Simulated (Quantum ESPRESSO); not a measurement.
# Monolayer T-MoS2: surface electronic structure, part 5 of 5

Wanted: the bands by layer, the work function or ionisation potential, and valence spectra of monolayer T-MoS2.

Quantum ESPRESSO 7.5; DFT, PBE, plane waves, ultrasoft GBRV pseudopotentials, scalar-relativistic.

So far, work function, upper face (eV): step 5 (planar potential and vacuum level) 5.09.

The database entry behind the starting cell has ideal inner coordinates that were not refined, so it need not match the best structure at ambient conditions.

## Step 6: Bands by layer (continued)

A(k,E), middle over k along the path and E. Zero: Fermi level.

Ten even steps from '_' (0.00 eV⁻¹) to '@' (2.41 eV⁻¹), each cell a mean:
```
++..________....__..::----::::....::..==::::::......____..++
__::..________::--::..______..::__..::____________..::::::__
____..::::::..__________________....________________________
____--==++--______________________________--==--======..____
::--..____..--..____________________..==****++**++++++++==::
**::__________..--..__________..::==++--..____________..--**
..==++==--::::::..::--..__..--::..______________________--::
______..--::__________________________________________--____
____________::------::**@@##::::..________________....______
____________________----__::==::..::..__________..__________
__________________....________..::::--------::..____________
________________..--..______....______________....__________
______________::::____......______________........::..______
__....____..::..__..__________..--::..______________..__..__
==--::--::..____....--++++++--..__..__......::::......::--==
____::::::::..____..::______::..______....::..____..::..____
__________..--..::..__________..::::--..____..::--::________
::......::----==::______________..--::......__________....::
__......________..--::______..::::____::::______________..__
____________________..--::--..____________..________..______
____________________________________________........________
____________________________________________________________
```
Columns: k along the path (Å⁻¹) from 0 to 3.13; rows upwards: E (eV) from -7.7 to 3.36.

Peaks of A(k,E) at the labelled points: for each region the eleven nearest the zero at most, each over 6 % of that point's highest, and the highest may be left out; weight and spread sum the levels within three half widths or 0.3 eV, so near peaks share levels. Peaks of the spectral function, the first 40 of 62 rows:

| point | weight on | E (eV) | A (1/eV) | weight near the peak | rms spread of levels (eV) |
| --- | --- | --- | --- | --- | --- |
| K | total | -5.64 | 13.08 | 3 | 0.098 |
| K | total | -5.44 | 7.02 | 3 | 0.098 |
| K | total | -3.9 | 13.45 | 3 | 0.065 |
| K | total | -3.76 | 7.686 | 3 | 0.065 |
| K | total | 0.48 | 12.36 | 2 | 0 |
| K | total | 0.86 | 6.57 | 1 | 0 |
| K | total | 3.22 | 12.49 | 2 | 0 |
| K | top | -5.64 | 3.505 | 0.859 | 0.101 |
| K | top | -5.44 | 2.248 | 0.859 | 0.101 |
| K | top | -3.9 | 3.631 | 0.922 | 0.069 |
| K | top | -3.76 | 2.872 | 0.922 | 0.069 |
| K | top | 0.48 | 2.37 | 0.386 | 0 |
| K | top | 0.86 | 0.411 | 0.058 | 0 |
| K | top | 3.22 | 2.536 | 0.406 | 0 |
| K | middle | -5.64 | 2.505 | 0.469 | 0.078 |
| K | middle | -5.44 | 0.646 | 0.469 | 0.078 |
| K | middle | -3.9 | 4.219 | 0.692 | 0.028 |
| K | middle | 0.48 | 6.086 | 0.983 | 0 |
| K | middle | 0.86 | 4.039 | 0.619 | 0 |
| K | middle | 3.22 | 4.972 | 0.796 | 0 |
| Γ | total | -6.4 | 6.199 | 1 | 0 |
| Γ | total | -3.84 | 12.64 | 2 | 0 |
| Γ | total | -3.02 | 6.383 | 1 | 0 |
| Γ | total | -0.92 | 14.83 | 3 | 0.032 |
| Γ | total | -0.2 | 12.42 | 2 | 0 |
| Γ | total | 3.2 | 12.47 | 2 | 0 |
| Γ | top | -6.4 | 1.305 | 0.211 | 0 |
| Γ | top | -3.84 | 1.77 | 0.279 | 0 |
| Γ | top | -3.02 | 1.926 | 0.303 | 0 |
| Γ | top | -0.96 | 1.705 | 0.346 | 0.032 |
| Γ | top | -0.2 | 4.655 | 0.753 | 0 |
| Γ | top | 3.2 | 4.343 | 0.697 | 0 |
| Γ | middle | -6.4 | 2.798 | 0.452 | 0 |
| Γ | middle | -3.84 | 6.103 | 0.967 | 0 |
| Γ | middle | -3.02 | 0.827 | 0.126 | 0 |
| Γ | middle | -0.9 | 8.292 | 1.501 | 0.026 |
| Γ | middle | -0.2 | 0.531 | 0.078 | 0 |
| Γ | middle | 3.2 | 2.835 | 0.456 | 0 |
| M | total | -5.26 | 6.43 | 1 | 0 |
| M | total | -4.88 | 6.465 | 1 | 0 |

States with weight above 0.08 nearest the zero at K of the zone, within the window kept, -7.0 to 3.4 eV (levels that the program groups as degenerate share a row):

| E (eV) | weight, total | weight, top | weight, middle |
| --- | --- | --- | --- |
| -5.64 | 2.00 | 0.53 | 0.39 |
| -5.43 | 1.00 | 0.33 | 0.08 |
| -3.90 | 2.00 | 0.52 | 0.66 |
| -3.77 | 1.00 | 0.40 | 0.03 |
| 0.47 | 2.00 | 0.39 | 0.98 |
| 0.86 | 1.00 | 0.06 | 0.62 |
| 3.23 | 2.00 | 0.41 | 0.80 |

States with weight above 0.08 nearest the zero at Γ of the zone, within the window kept, -7.0 to 3.4 eV (levels that the program groups as degenerate share a row):

| E (eV) | weight, total | weight, top | weight, middle |
| --- | --- | --- | --- |
| -6.41 | 1.00 | 0.21 | 0.45 |
| -3.83 | 2.00 | 0.28 | 0.97 |
| -3.02 | 1.00 | 0.30 | 0.13 |
| -0.97 | 1.00 | 0.23 | 0.26 |
| -0.91 | 2.00 | 0.12 | 1.24 |
| -0.19 | 2.00 | 0.75 | 0.08 |
| 3.21 | 2.00 | 0.70 | 0.46 |

States with weight above 0.08 nearest the zero at M of the zone, within the window kept, -7.0 to 3.4 eV (levels that the program groups as degenerate share a row):

| E (eV) | weight, total | weight, top | weight, middle |
| --- | --- | --- | --- |
| -6.96 | 1.00 | 0.27 | 0.20 |
| -5.25 | 1.00 | 0.37 | 0.07 |
| -4.88 | 1.00 | 0.24 | 0.39 |
| -4.03 | 1.00 | 0.22 | 0.25 |
| -2.85 | 1.00 | 0.29 | 0.21 |
| -2.13 | 1.00 | 0.20 | 0.35 |
| -1.58 | 1.00 | 0.36 | 0.06 |
| 1.12 | 1.00 | 0.01 | 0.90 |
| 1.82 | 1.00 | 0.12 | 0.55 |

## Step 7: Outcome

```json
{"work function": "5.09 eV"}
```

What this shows: The Fermi level of monolayer T-MoS2 lies 5.09 eV below the vacuum. The run has no spin polarisation and ends without a clear gap; magnetic or distorted states weren't searched for. This polytype is metastable: the H form is the stable one, and the T form distorts to T′ in a doubled cell. The in-plane lattice is the parent's, not this functional's own. Small or evenly spaced maxima in the DOS and spectra can be ripples of the k-mesh.

Wall times in the study that this comes from, which may hold more runs than are used here (MoS2, 3 atoms, cutoff 544.2 eV), on shared hosts:

| program | run | level | k-mesh | hardware | wall time |
| --- | --- | --- | --- | --- | --- |
| Quantum ESPRESSO's pw.x | SCF | PBE | 8×8×8 | 8 MPI ranks of Arm Neoverse V2 | 13 s |
| Quantum ESPRESSO's pw.x | relaxation of atoms | PBE+D3(BJ) | 12×12×1 | 8 MPI ranks of Arm Neoverse V2 | 43 s |
| Quantum ESPRESSO's pw.x | SCF | PBE | 12×12×1 | 8 MPI ranks of Arm Neoverse V2 | 12 s |
| Quantum ESPRESSO's pp.x and average.x | post-processing | PBE | 12×12×1 | 1 thread of Arm Neoverse V2 | 1.7 s |
| Quantum ESPRESSO's pw.x | bands at fixed density | PBE | – | 8 MPI ranks of Arm Neoverse V2 | 11 s |

Each time is that of one step. Some steps read the files of earlier runs, which need not all be listed here.

[Logs are printed without paths, hosts, clocks, repeated set-up lines and the standing remarks that a program may print on its own settings, such as how far it seeks lower states.]

[Hosts, paths, dates, database ids (printed as entryN), source tags and the programs' standing remarks are cut or masked in the printed files.]

[Maps of the electrostatic potential energy from the unnamed code leave out the sawtooth potential of an applied field or a dipole correction, so their vacuum need not be flat; work functions include it.]
